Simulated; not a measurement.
**S_O (+1) in a 72-atom cell of SiO2 (P3_121)**

Aim: the structure, spin and electronic states of S_O in SiO2 (P3_121) with charge +1. The model is a cell of 72 host atoms with 1 O taken out and 1 S put in.

Calculated with an electronic-structure code; plane-wave PAW DFT, r2SCAN; relaxation and single points of a defect supercell at fixed charge in a uniform background.

**1. The structure**

The cell holds 72 atoms: 24 Si, 47 O and 1 S. Cell: a = 9.842 Å, b = 9.842 Å, c = 10.833 Å, α = 90.0°, β = 90.0°, γ = 120.0°. It derives from SiO2 (space group P3_121). Nearest the centre at fractional (0.293, 0.428, 0.559): S14 at 0.00 Å, Si10 at 1.61 Å, Si30 at 1.62 Å, O16 at 2.62 Å, O34 at 2.62 Å, O9 at 2.62 Å, O35 at 2.64 Å, O4 at 2.65 Å. The cell carries charge +1.

Coordinates:

```xyz
72
Lattice="9.8422 0.0000 0.0000 -4.9211 8.5236 0.0000 0.0000 0.0000 10.8331" Properties=species:S:1:pos:R:3 pbc="T T T"
Si    1.3066    2.2631    0.0000
Si   -1.1539    1.9987    3.6110
Si    2.3079    0.0000    1.8055
O     0.3072    1.7610    4.2497
O     0.7818    3.6474    0.6387
O    -1.0891    3.1152    2.4442
O     1.3715    1.1466    1.1668
O     3.2424    0.6144    2.9723
O     2.7678    2.5008    4.7778
Si    1.3066    2.2631    5.4165
Si   -1.1539    1.9987    9.0276
Si    2.3079    0.0000    7.2220
O     0.3072    1.7610    9.6663
S     0.7818    3.6474    6.0552
O    -1.0891    3.1152    7.8608
O     1.3715    1.1466    6.5833
O     3.2424    0.6144    8.3889
O     2.7678    2.5008   10.1944
Si   -1.1539    6.5249    0.0000
Si   -3.6145    6.2605    3.6110
Si   -0.1527    4.2618    1.8055
O    -2.1533    6.0228    4.2497
O    -1.6787    7.9092    0.6387
O    -3.5496    7.3770    2.4442
O    -1.0891    5.4084    1.1668
O     0.7818    4.8762    2.9723
O     0.3072    6.7626    4.7778
Si   -1.1539    6.5249    5.4165
Si   -3.6145    6.2605    9.0276
Si   -0.1527    4.2618    7.2220
O    -2.1533    6.0228    9.6663
O    -1.6787    7.9092    6.0552
O    -3.5496    7.3770    7.8608
O    -1.0891    5.4084    6.5833
O     0.7818    4.8762    8.3889
O     0.3072    6.7626   10.1944
Si    6.2277    2.2631    0.0000
Si    3.7672    1.9987    3.6110
Si    7.2290    0.0000    1.8055
O     5.2283    1.7610    4.2497
O     5.7029    3.6474    0.6387
O     3.8320    3.1152    2.4442
O     6.2926    1.1466    1.1668
O     8.1635    0.6144    2.9723
O     7.6889    2.5008    4.7778
Si    6.2277    2.2631    5.4165
Si    3.7672    1.9987    9.0276
Si    7.2290    0.0000    7.2220
O     5.2283    1.7610    9.6663
O     5.7029    3.6474    6.0552
O     3.8320    3.1152    7.8608
O     6.2926    1.1466    6.5833
O     8.1635    0.6144    8.3889
O     7.6889    2.5008   10.1944
Si    3.7672    6.5249    0.0000
Si    1.3066    6.2605    3.6110
Si    4.7684    4.2618    1.8055
O     2.7678    6.0228    4.2497
O     3.2424    7.9092    0.6387
O     1.3715    7.3770    2.4442
O     3.8320    5.4084    1.1668
O     5.7029    4.8762    2.9723
O     5.2283    6.7626    4.7778
Si    3.7672    6.5249    5.4165
Si    1.3066    6.2605    9.0276
Si    4.7684    4.2618    7.2220
O     2.7678    6.0228    9.6663
O     3.2424    7.9092    6.0552
O     1.3715    7.3770    7.8608
O     3.8320    5.4084    6.5833
O     5.7029    4.8762    8.3889
O     5.2283    6.7626   10.1944
```

The host's dielectric constants go in as inputs: (2.49, 2.49, 2.52) for the electrons alone, (4.64, 4.64, 4.86) with the ions, computed on the host (DFPT, PBEsol, on the r2SCAN cell), and a cell off the functional's own equilibrium shifts the ionic part.

The cell's shortest repeat is 9.8 Å.

Spin is on, and the cell's moment is fixed at 1 μB.

**2. Relaxing the atoms, r2SCAN**

Each atom starts 0.05 Å or so off its site in a random direction. Forces are taken at one point at (¼, ¼, ¼). The cell holds 1 electron fewer than the neutral one, with a uniform background that keeps it neutral on the whole. The electron count is odd, so at least one spin is unpaired; this run locks the moment at 1 μB.

qp1_M1.relax/input.yaml reads:

```yaml
crystal:
  lattice:
    - [4.92110207, 0.0, 0.0]
    - [-2.46055103, 4.2617994, 0.0]
    - [0.0, 0.0, 5.41653476]
  atoms:
    - { symbol: Si, position: [0.53102872, 0.53102872, 0.0] }
    - { symbol: Si, position: [0.0, 0.46897128, 0.66666667] }
    - { symbol: Si, position: [0.46897128, 0.0, 0.33333333] }
    - { symbol: O, position: [0.26903805, 0.413213, 0.78458424] }
    - { symbol: O, position: [0.586787, 0.85582505, 0.11791757] }
    - { symbol: O, position: [0.14417495, 0.73096195, 0.4512509] }
    - { symbol: O, position: [0.413213, 0.26903805, 0.21541576] }
    - { symbol: O, position: [0.73096195, 0.14417495, 0.5487491] }
    - { symbol: O, position: [0.85582505, 0.586787, 0.88208243] }
  supercell: [2, 2, 2]
  defects: [{ substitution: { at: 13, symbol: S } }]
total_charge: 1
basis:
  ecutwfc: 500
  xc_grid: 2
hamiltonian:
  xc: r2scan
  pseudopotentials: { kind: paw, paw: { folder: soft_1 } }
kpoints:
  mp_grid: { grid: [1, 1, 1], shift: [0.25, 0.25, 0.25] }
magnetization:
  spin_polarized: true
  initial_magnetization: 1
  spin_locking: { lock_magnetization: hard }
scf:
  occupations: { method: fixed }
  max_iter: 100
output:
  forces: true
  charged_corrections: { epsilon: [2.49, 2.49, 2.52], static_epsilon: [4.64, 4.64, 4.86] }
relax:
  f_tol: 0.02
  max_steps: 80
  random_displacement: { amplitude: 0.05, seed: 2833 }
checkpoint:
  write: "../qp1_M1.relax.run"
  compress: false
  write_wavefunctions: true
  write_every: 100000
```

The run is started by

```sh
$ dft run input.yaml --threads 4 --pin off --max-ram 7536MiB --backend cpu --events-out ev --progress --plain --runs-dir out
```

Numbers of over 12 decimals in the logs are rounded to 6 here.

The program printed:

```text
[... repeated set-up lines and file paths are left out, and long positions are rounded to six places ...]
Warning: This run holds its total moment fixed (magnetization.spin_locking.lock_magnetization: hard) and mixes its density by anderson or broyden (scf.mixing.algorithm, typed or taken by auto). [...]
Engine: dft, aarch64-unknown-linux-gnu
Pseudopotentials: kind: paw
Pseudopotential: Si, paw, valence charge 4, recommended cutoff 500 eV (meta_gga), soft_1/Si.paw
Pseudopotential: O, paw, valence charge 6, recommended cutoff 500 eV (meta_gga), soft_1/O.paw
Pseudopotential: S, paw, valence charge 6, recommended cutoff 500 eV (meta_gga), soft_1/S.paw
Functional definition: r2SCAN
  parameter k0 = 0.174
  parameter k1 = 0.065
  parameter a1 = 4.9479
  exchange = r2scan_x(k0 = k0, k1 = k1, a1 = a1)
  correlation = r2scan_c
Crystal: 72 atoms, lattice volume = 908.797 Å³
Basis set: ecut = 500 eV, 23025 PW (Γ), exchange–correlation on 144×144×160 points (8 copies of the dense FFT grid, shifted against one another)
Bands: 264, of which v1, the nominal top of the filled ones, is band 192 counted from 1 (191 counted from 0)
Symmetry: 1 space group operations
k-points: 1
Non-local potential: Si, projectors of the file, l = 0: 2, l = 1: 2, l = 2: 1
Non-local potential: O, projectors of the file, l = 0: 2, l = 1: 2, l = 2: 1
Non-local potential: S, projectors of the file, l = 0: 2, l = 1: 2, l = 2: 1
PAW form: soft (Blöchl's): semilocal exchange-correlation on the pseudo side does not see the compensation charge
PAW frozen core: Si, regenerated for the run's functional (the file was generated under x = pbe(κ = 0.804, μ = 0.219515), c = pbe(β = 0.066725))
PAW frozen core: O, regenerated for the run's functional (the file was generated under x = pbe(κ = 0.804, μ = 0.219515), c = pbe(β = 0.066725))
PAW frozen core: S, regenerated for the run's functional (the file was generated under x = pbe(κ = 0.804, μ = 0.219515), c = pbe(β = 0.066725))
PAW one-centre angular grid: Si, 302 points (default); XC on 160 Gauss nodes
PAW one-centre angular grid: O, 302 points (default); XC on 160 Gauss nodes
PAW one-centre angular grid: S, 302 points (default); XC on 160 Gauss nodes
Initial density: superposition of atomic densities (chi_scale 0.1, normalization cell, long waves kept (reshape's long-wave potential 0.21 eV rms))
Starting moments: Σ|m| = 1 μB on 72 of 72 sites
Initial wavefunctions: pseudopotential atomic-orbital guess
Functional: x = r2scan, c = r2scan; τ floored in thin density (d = 2e-4 eV/Å³)
SCF iter   1: F=—  HF=-43080.628839 eV  |F-HF|=—  |Δ(HF+E_count)|=         —  Δρ=6.72e-2 (↑6.72e-2 ↓6.64e-2)  dr2=1.48e2  dr2_τ=4.16e0  dr2_m=7.08e-2  M=1.000 μB ∫|m|=1.016 μB  β_m=1.20  ethr=3.10e-3  ⟨swp⟩=8.0  Hψ=2056  notcnv=0  defer=136
preconditioner: auto → Resta (q_TF=auto, 2.362 Å⁻¹)  ε∞=2.6  [insulator: Δε(μ)=0.020 eV  Ē_g=19.082 eV  n_scr=212 (ndim 8)  ℏωp=24.1 eV  f_vac=0.003  ε∞_Penn≈2.6]
spin=Collinear: Resta preconditioning applied to the charge; magnetization (m = ρ↑ − ρ↓) channel mixes plain (no charge-response kernel on spin).
SCF iter   2: F=—  HF=-43050.817587 eV  |F-HF|=—  |Δ(HF+E_count)|=    2.98e1  Δρ=3.35e-2 (↑3.28e-2 ↓3.35e-2)  dr2=3.76e1  dr2_τ=4.49e-1  dr2_m=1.46e-1  M=1.000 μB ∫|m|=1.189 μB  β_m=1.20  ethr=3.10e-3  ⟨swp⟩=3.0  Hψ=947  notcnv=0  defer=140  κ⁻¹=1.0e0(r=1)
SCF iter   3: F=—  HF=-43047.637141 eV  |F-HF|=—  |Δ(HF+E_count)|=    3.18e0  Δρ=1.84e-2 (↑1.69e-2 ↓1.84e-2)  dr2=5.69e0  dr2_τ=1.15e-1  dr2_m=2.58e-1  M=1.000 μB ∫|m|=1.266 μB  β_m=1.20  ethr=3.10e-3  ⟨swp⟩=4.0  Hψ=805  notcnv=0  defer=139  κ⁻¹=1.0e-1(r=2)
SCF iter   4: F=—  HF=-43048.200160 eV  |F-HF|=—  |Δ(HF+E_count)|=   5.63e-1  Δρ=1.26e-2 (↑1.18e-2 ↓1.26e-2)  dr2=2.54e0  dr2_τ=5.60e-2  dr2_m=5.69e-2  M=1.000 μB ∫|m|=1.234 μB  β_m=1.20  ethr=1.48e-3  ⟨swp⟩=2.0  Hψ=697  notcnv=0  defer=141  κ⁻¹=2.2e-2(r=3)
SCF iter   5: F=—  HF=-43048.384998 eV  |F-HF|=—  |Δ(HF+E_count)|=   1.85e-1  Δρ=7.92e-3 (↑7.00e-3 ↓7.92e-3)  dr2=8.58e-1  dr2_τ=2.65e-2  dr2_m=6.14e-2  M=1.000 μB ∫|m|=1.202 μB  β_m=1.20  ethr=6.64e-4  ⟨swp⟩=2.5  Hψ=694  notcnv=0  defer=141  κ⁻¹=1.8e-2(r=4)
SCF iter   6: F=—  HF=-43048.558938 eV  |F-HF|=—  |Δ(HF+E_count)|=   1.74e-1  Δρ=3.85e-3 (↑2.55e-3 ↓3.85e-3)  dr2=2.48e-1  dr2_τ=5.09e-3  dr2_m=1.80e-2  M=1.000 μB ∫|m|=1.185 μB  β_m=1.20  ethr=2.24e-4  ⟨swp⟩=3.0  Hψ=404  notcnv=0  defer=141  κ⁻¹=2.8e-3(r=5)
SCF iter   7: F=—  HF=-43048.583951 eV  |F-HF|=—  |Δ(HF+E_count)|=   2.50e-2  Δρ=1.65e-3 (↑9.64e-4 ↓1.65e-3)  dr2=5.56e-2  dr2_τ=8.52e-4  dr2_m=3.74e-3  M=1.000 μB ∫|m|=1.171 μB  β_m=1.20  ethr=6.47e-5  ⟨swp⟩=2.5  Hψ=766  notcnv=0  defer=141  κ⁻¹=4.9e-4(r=6)
SCF iter   8: F=—  HF=-43048.597366 eV  |F-HF|=—  |Δ(HF+E_count)|=   1.34e-2  Δρ=3.96e-3 (↑5.96e-4 ↓3.96e-3)  dr2=2.08e-1  dr2_τ=3.37e-3  dr2_m=3.27e-2  M=1.000 μB ∫|m|=1.183 μB  β_m=1.20  ethr=1.45e-5  ⟨swp⟩=3.0  Hψ=703  notcnv=0  defer=141  κ⁻¹=2.5e-4(r=7)
SCF iter   9: F=—  HF=-43048.593251 eV  |F-HF|=—  |Δ(HF+E_count)|=   4.12e-3  Δρ=9.28e-4 (↑5.43e-4 ↓9.28e-4)  dr2=1.29e-2  dr2_τ=2.86e-4  dr2_m=1.22e-3  M=1.000 μB ∫|m|=1.167 μB  β_m=1.20  ethr=1.45e-5  ⟨swp⟩=2.5  Hψ=622  notcnv=0  defer=141  κ⁻¹=6.0e-5(r=8)
SCF iter  10: F=—  HF=-43048.595803 eV  |F-HF|=—  |Δ(HF+E_count)|=   2.55e-3  Δρ=5.04e-4 (↑4.09e-4 ↓5.04e-4)  dr2=5.24e-3  dr2_τ=1.16e-4  dr2_m=2.25e-4  M=1.000 μB ∫|m|=1.169 μB  β_m=1.20  ethr=3.37e-6  ⟨swp⟩=2.5  Hψ=692  notcnv=0  defer=141  κ⁻¹=6.5e-5(r=8)
SCF iter  11: F=—  HF=-43048.598567 eV  |F-HF|=—  |Δ(HF+E_count)|=   2.76e-3  Δρ=4.96e-4 (↑2.24e-4 ↓4.96e-4)  dr2=3.53e-3  dr2_τ=7.65e-5  dr2_m=4.77e-4  M=1.000 μB ∫|m|=1.167 μB  β_m=1.20  ethr=1.37e-6  ⟨swp⟩=2.5  Hψ=758  notcnv=0  defer=141  κ⁻¹=5.9e-4(r=8)
SCF iter  12: F=—  HF=-43048.599210 eV  |F-HF|=—  |Δ(HF+E_count)|=   6.43e-4  Δρ=1.68e-4 (↑1.10e-4 ↓1.68e-4)  dr2=5.23e-4  dr2_τ=9.39e-6  dr2_m=3.67e-5  M=1.000 μB ∫|m|=1.167 μB  β_m=1.20  ethr=9.23e-7  ⟨swp⟩=2.0  Hψ=569  notcnv=0  defer=141  κ⁻¹=1.5e-4(r=8)
SCF iter  13: F=—  HF=-43048.599443 eV  |F-HF|=—  |Δ(HF+E_count)|=   2.33e-4  Δρ=1.10e-4 (↑4.71e-5 ↓1.10e-4)  dr2=2.14e-4  dr2_τ=3.36e-6  dr2_m=1.88e-5  M=1.000 μB ∫|m|=1.167 μB  β_m=1.20  ethr=1.37e-7  ⟨swp⟩=2.5  Hψ=781  notcnv=0  defer=141  κ⁻¹=9.6e-5(r=8)
SCF iter  14: F=—  HF=-43048.599471 eV  |F-HF|=—  |Δ(HF+E_count)|=   2.78e-5  Δρ=4.83e-5 (↑2.95e-5 ↓4.83e-5)  dr2=4.50e-5  dr2_τ=8.12e-7  dr2_m=3.59e-6  M=1.000 μB ∫|m|=1.167 μB  β_m=1.20  ethr=5.60e-8  ⟨swp⟩=1.5  Hψ=542  notcnv=0  defer=141  κ⁻¹=3.1e-5(r=8)
[...]
SCF iter   2: F=—  HF=-43061.351242 eV  |F-HF|=—  |Δ(HF+E_count)|=   2.23e-3  Δρ=2.69e-4 (↑2.66e-4 ↓2.69e-4)  dr2=1.97e-3  dr2_τ=1.59e-5  dr2_m=1.80e-6  M=1.000 μB ∫|m|=1.151 μB  β_m=1.20  ethr=7.86e-7  ⟨swp⟩=2.5  Hψ=920  notcnv=0  defer=141  κ⁻¹=1.0e0(r=1)
SCF iter   3: F=—  HF=-43061.350759 eV  |F-HF|=—  |Δ(HF+E_count)|=   4.83e-4  Δρ=1.09e-4 (↑1.09e-4 ↓1.08e-4)  dr2=2.94e-4  dr2_τ=7.91e-6  dr2_m=5.53e-7  M=1.000 μB ∫|m|=1.151 μB  β_m=1.20  ethr=5.14e-7  ⟨swp⟩=2.0  Hψ=682  notcnv=0  defer=141  κ⁻¹=8.1e-2(r=2)
SCF iter   4: F=—  HF=-43061.350787 eV  |F-HF|=—  |Δ(HF+E_count)|=   2.83e-5  Δρ=4.84e-5 (↑4.84e-5 ↓4.76e-5)  dr2=3.30e-5  dr2_τ=7.48e-7  dr2_m=2.22e-7  M=1.000 μB ∫|m|=1.151 μB  β_m=1.20  ethr=7.67e-8  ⟨swp⟩=2.0  Hψ=739  notcnv=0  defer=134  κ⁻¹=8.4e-4(r=3)
SCF iter   5: F=—  HF=-43061.351528 eV  |F-HF|=—  |Δ(HF+E_count)|=   7.40e-4  Δρ=2.08e-5 (↑2.08e-5 ↓2.08e-5)  dr2=6.66e-6  dr2_τ=1.98e-7  dr2_m=7.04e-8  M=1.000 μB ∫|m|=1.151 μB  β_m=1.20  ethr=8.62e-9  ⟨swp⟩=2.0  Hψ=579  notcnv=0  defer=132  κ⁻¹=3.5e-4(r=4)
SCF iter   6: F=—  HF=-43061.351530 eV  |F-HF|=—  |Δ(HF+E_count)|=   2.54e-6  Δρ=6.91e-6 (↑6.91e-6 ↓5.81e-6)  dr2=9.40e-7  dr2_τ=1.87e-8  dr2_m=2.32e-8  M=1.000 μB ∫|m|=1.151 μB  β_m=1.20  ethr=1.74e-9  ⟨swp⟩=2.0  Hψ=666  notcnv=0  defer=132  κ⁻¹=7.6e-5(r=5)
SCF iter   7: F=—  HF=-43061.351531 eV  |F-HF|=—  |Δ(HF+E_count)|=   5.21e-7  Δρ=2.67e-6 (↑2.67e-6 ↓2.55e-6)  dr2=1.68e-7  dr2_τ=4.53e-9  dr2_m=4.06e-9  M=1.000 μB ∫|m|=1.151 μB  β_m=1.20  ethr=2.45e-10  ⟨swp⟩=2.0  Hψ=685  notcnv=0  defer=132  κ⁻¹=1.4e-5(r=6)
SCF iter   8: F=-43061.351531 eV  HF=-43061.351531 eV  |F-HF|=5.55e-8  |Δ(HF+E_count)|=   1.93e-7  Δρ=1.69e-6 (↑1.63e-6 ↓1.69e-6)  dr2=5.58e-8  dr2_τ=1.36e-9  dr2_m=4.16e-10  M=1.000 μB ∫|m|=1.151 μB  ethr=2.61e-11  ⟨swp⟩=4.0  Hψ=1577  notcnv=0
SCF 9 converged in 8 iterations: F = -43061.351531 eV  dr2 = 5.58e-8
relax step   9: F+E_penalty+E_count = -43061.35153103 eV  Δ(F+E_penalty+E_count) = -5.728e-4 eV  max|allowed force component| = 1.434e-2 eV/Å  Δτ_max = 0.0137 Å  (8 SCF iters, accepted)
NSCF: frozen V_eff on 1 k-points
the band table was solved once a step of the walk had ended and its energy, with any forces and stress, was formed, with the checks that follow a solve (2916 applications of the Hamiltonian). They found nothing against the state; [...]
iter 1 solved again at ethr=1.46e-11 eV; its pass at ethr=3.10e-3 eV (dr2=5.59e-8 eV) is discarded
SCF iter   1: F=—  HF=-43061.351531 eV  |F-HF|=—  |Δ(HF+E_count)|=         —  Δρ=1.69e-6 (↑1.63e-6 ↓1.69e-6)  dr2=5.58e-8  dr2_τ=1.36e-9  dr2_m=4.21e-10  M=1.000 μB ∫|m|=1.151 μB  β_m=1.20  ethr=1.46e-11  ⟨swp⟩=1.0  Hψ=1468  notcnv=0
SCF iter   2: F=-43061.351531 eV  HF=-43061.351531 eV  |F-HF|=3.47e-8  |Δ(HF+E_count)|=   2.57e-8  Δρ=1.23e-6 (↑1.21e-6 ↓1.23e-6)  dr2=3.30e-8  dr2_τ=7.35e-10  dr2_m=5.37e-11  M=1.000 μB ∫|m|=1.151 μB  ethr=1.46e-11  ⟨swp⟩=3.0  Hψ=1108  notcnv=0
SCF 10 converged in 2 iterations: F = -43061.351531 eV  dr2 = 3.30e-8
NSCF: frozen V_eff on 1 k-points
the band table was solved once a step of the walk had ended and its energy, with any forces and stress, was formed, with the checks that follow a solve (1863 applications of the Hamiltonian). They found nothing against the state; [...]
SCF converged after 2 iterations
Stability not checked: this state was not tested for a lower state beside it, because the mixer in use, unlike msr1, does not test its closes by its own steps (another_mixer; see scf.mixing.algorithm and scf.lower_state_search)
Magnetization: 1.0000 μB (192.0000 up, 191.0000 down)
Absolute magnetization: 1.1504 μB (∫|ρ↑−ρ↓|, with the PAW one-centre terms)
Spin contamination: 0.0066 ħ² per cell (⟨S²⟩ above its minimum at these occupations)
Per-site moments (μB) at R_I (Å): [(7.151280337851221e-6, 0.665501), (-0.000103784, 0.660910), (2.054169744266684e-8, 0.662943), [... 69 left out ...]
Free energy (F): -43061.351531 eV
Harris-Foulkes:  -43061.351531 eV  (|F-HF|=3.47e-8)
Internal energy: -43061.351531 eV  (E = F + TS)
E sigma→0 (E₀):  -43061.351531 eV
Fermi energy:    2.185469 (↑ 2.177723, ↓ 2.185469) eV
--- Per-component energies (eV) ---
  E_band       = -1866.193470
  E_kinetic    = 9321.800290
  E_local      = -23018.154006  (includes V_loc(G=0)·N_el)
  E_nonlocal   = 2971.446950
  E_hartree    = 8451.221256
  E_xc         = -4725.830775
  E_vxc        = -6196.810600  (∫ρ·V_xc dr)
  E_paw        = -20854.417552  (= ΣΔE_a)
  E_vpaw       = -2232.525028  (= ΣTr[D̂ρ^β])
  E_aug_tail   = 0.013280  (compensation charges beyond the density's cutoff)
  E_vtau       = 385.592912  (kinetic-family band-sum trace: ∫τ·v_τ [+ j·A + Jᵃ·Aᵃ] dr)
  E_ewald      = -15203.985581
  E_core_change = -3.445394  (= ΣΔE_core)
  E_smearing   = -0.000000  (= −TS)
  E_closure    = 0.000000  (closes the sum)
  E_deformation_potential = 11.996587  (in the stress; not in F)
  Σ components = -43061.351531   (vs F -43061.351531, Δ=0.00e0)
--- Forces (eV/Å), atoms counted from 1 ---
  atom   1  Si     0.00353981    -0.00229674     0.00413466
  atom   2  Si     0.00127615    -0.00206434    -0.00110583
  [... 1 atom left out ...]
  atom   4  O      0.00193076     0.00140052     0.00240605
  [... 4 atoms left out ...]
  atom   9  O     -0.00515931     0.00355977     0.00452874
  atom  10  Si     0.00329987    -0.01033765    -0.00401156
  [... 3 atoms left out ...]
  atom  14  S      0.00086115     0.00043889     0.01432449
  atom  15  O      0.00131874    -0.00315429    -0.00495153
  atom  16  O     -0.00671784     0.01011932    -0.00515237
  [... 9 atoms left out ...]
  atom  26  O      0.00009044    -0.00273399     0.00118137
  [... 3 atoms left out ...]
  atom  30  Si     0.00303604     0.00434983     0.00447312
  [... 3 atoms left out ...]
  atom  34  O      0.00048516     0.00214086    -0.00606381
  atom  35  O      0.00005328    -0.00187668    -0.00650342
  [... 37 atoms left out ...]
  max |Σ_I F_I| component: 2.66e-3 eV/Å
--- Charged-cell corrections in eV (Makov–Payne, q = +1.000 e, ε = [4.640, 4.640, 4.860]) ---
  F (periodic)     = -43061.351531  (uncorrected; the corrections below are reported, never added to it)
  E_corr1          = +0.447975  (monopole, q²α_M/2ε̄L, of the cell on which ε is isotropic)
  F Makov-Payne    = -43060.903557  (F + E_corr1; no measured alignment; for a localised charge, not one spread in a band: unchecked)
  no potential alignment in this run, which stands beside a crystal: run the host's input off dft write-host-input, and read the two finished runs by dft place-levels (neither reads a slab, a wire or a sheet, whose cell leaves a vacuum)
--- Band table (eV) ---
  k-point 0 ↑: bands = ["-18.0898", "-17.9537", "-17.8633", "-17.8130", [... 256 left out ...] "14.9891", "15.0401", "15.0818", "15.1358"]
  k-point 0 ↓: bands = ["-18.0717", "-17.9323", "-17.8551", "-17.8041", [... 256 left out ...] "15.0194", "15.0488", "15.0934", "15.1613"]
--- Relaxed structure (9 steps of the walk, 9 accepted, 0 SCFs on fresh bases) ---
  F+E_penalty+E_count = -43061.35153103 eV   max|allowed force component| = 1.434e-2 eV/Å
  atoms:
    - { symbol: Si, position: [0.268625, 0.273630, 0.002397] }
    - { symbol: Si, position: [-0.000771, 0.236379, 0.331154] }
    [... 1 atom left out ...]
    - { symbol: O, position: [0.134035, 0.203283, 0.386581] }
    [... 4 atoms left out ...]
    - { symbol: O, position: [0.417200, 0.245560, 0.438318] }
    - { symbol: Si, position: [0.260452, 0.233448, 0.490010] }
    [... 3 atoms left out ...]
    - { symbol: S, position: [0.363592, 0.476295, 0.546518] }
    - { symbol: O, position: [0.066799, 0.360929, 0.723600] }
    - { symbol: O, position: [0.193311, 0.126164, 0.610175] }
    [... 9 atoms left out ...]
    - { symbol: O, position: [0.366645, 0.577893, 0.278574] }
    [... 3 atoms left out ...]
    - { symbol: Si, position: [0.223350, 0.514178, 0.683025] }
    [... 3 atoms left out ...]
    - { symbol: O, position: [0.196081, 0.638474, 0.608693] }
    - { symbol: O, position: [0.351659, 0.579292, 0.790665] }
    [... 37 atoms left out ...]
```

It took 5.6 min on 4 threads of Arm Neoverse V2, shared host; peak memory 3.6 GiB; 22 min of CPU time.

Relaxation path:

| step | energy less that of the first step (eV) | largest force component (eV/Å) |
| --- | --- | --- |
| 1 | 0.0000 | 22.6200 |
| 2 | -8.7921 | 7.1132 |
| 3 | -11.7524 | 2.7376 |
| 4 | -12.4562 | 0.5770 |
| 5 | -12.5768 | 0.4862 |
| 6 | -12.7169 | 0.1807 |
| 7 | -12.7479 | 0.1375 |
| 8 | -12.7515 | 0.0356 |
| 9 | -12.7520 | 0.0143 |

The atoms that moved most (Å, from the sites as typed, ahead of the random displacement, the mean shift of all atoms taken out):

| atom | dx | dy | dz | length |
| --- | --- | --- | --- | --- |
| S14 | 0.457 | 0.406 | -0.133 | 0.626 |
| O9 | 0.134 | -0.414 | -0.028 | 0.436 |
| Si10 | 0.112 | -0.279 | -0.107 | 0.319 |
| O8 | 0.190 | -0.117 | -0.197 | 0.298 |
| Si30 | -0.175 | 0.115 | 0.179 | 0.275 |
| O23 | -0.195 | -0.017 | -0.177 | 0.264 |
| O35 | -0.167 | 0.055 | 0.178 | 0.250 |
| Si38 | 0.161 | -0.166 | -0.094 | 0.250 |

The largest force component ends at 0.0143 eV/Å, within the tolerance of 0.02 eV/Å. The energy fell by 12.75 eV, counted from the randomly displaced start.

Neighbours of S14 at the end:

| atom | distance (Å) |
| --- | --- |
| Si10 | 2.166 |
| Si30 | 2.178 |
| O9 | 2.830 |
| O35 | 2.856 |
| O34 | 2.890 |
| O70 | 3.002 |
| O4 | 3.042 |
| O16 | 3.063 |
| O26 | 3.065 |
| O58 | 3.083 |
| O27 | 3.088 |

[end of part 1 of 2]

[Logs are printed without paths, hosts, clocks, repeated set-up lines and the standing remarks that a program may print on its own settings, such as how far it seeks lower states.]

[Hosts, paths, dates, database ids (printed as entryN), source tags and the programs' standing remarks are cut or masked in the printed files.]

[A defect's name tells the site on which it was built; relaxed atoms can leave that site.]

[For some hosts the program warned that the k-mesh of the response run may be too coarse for force constants and the static dielectric constant; such warnings are not shown here.]
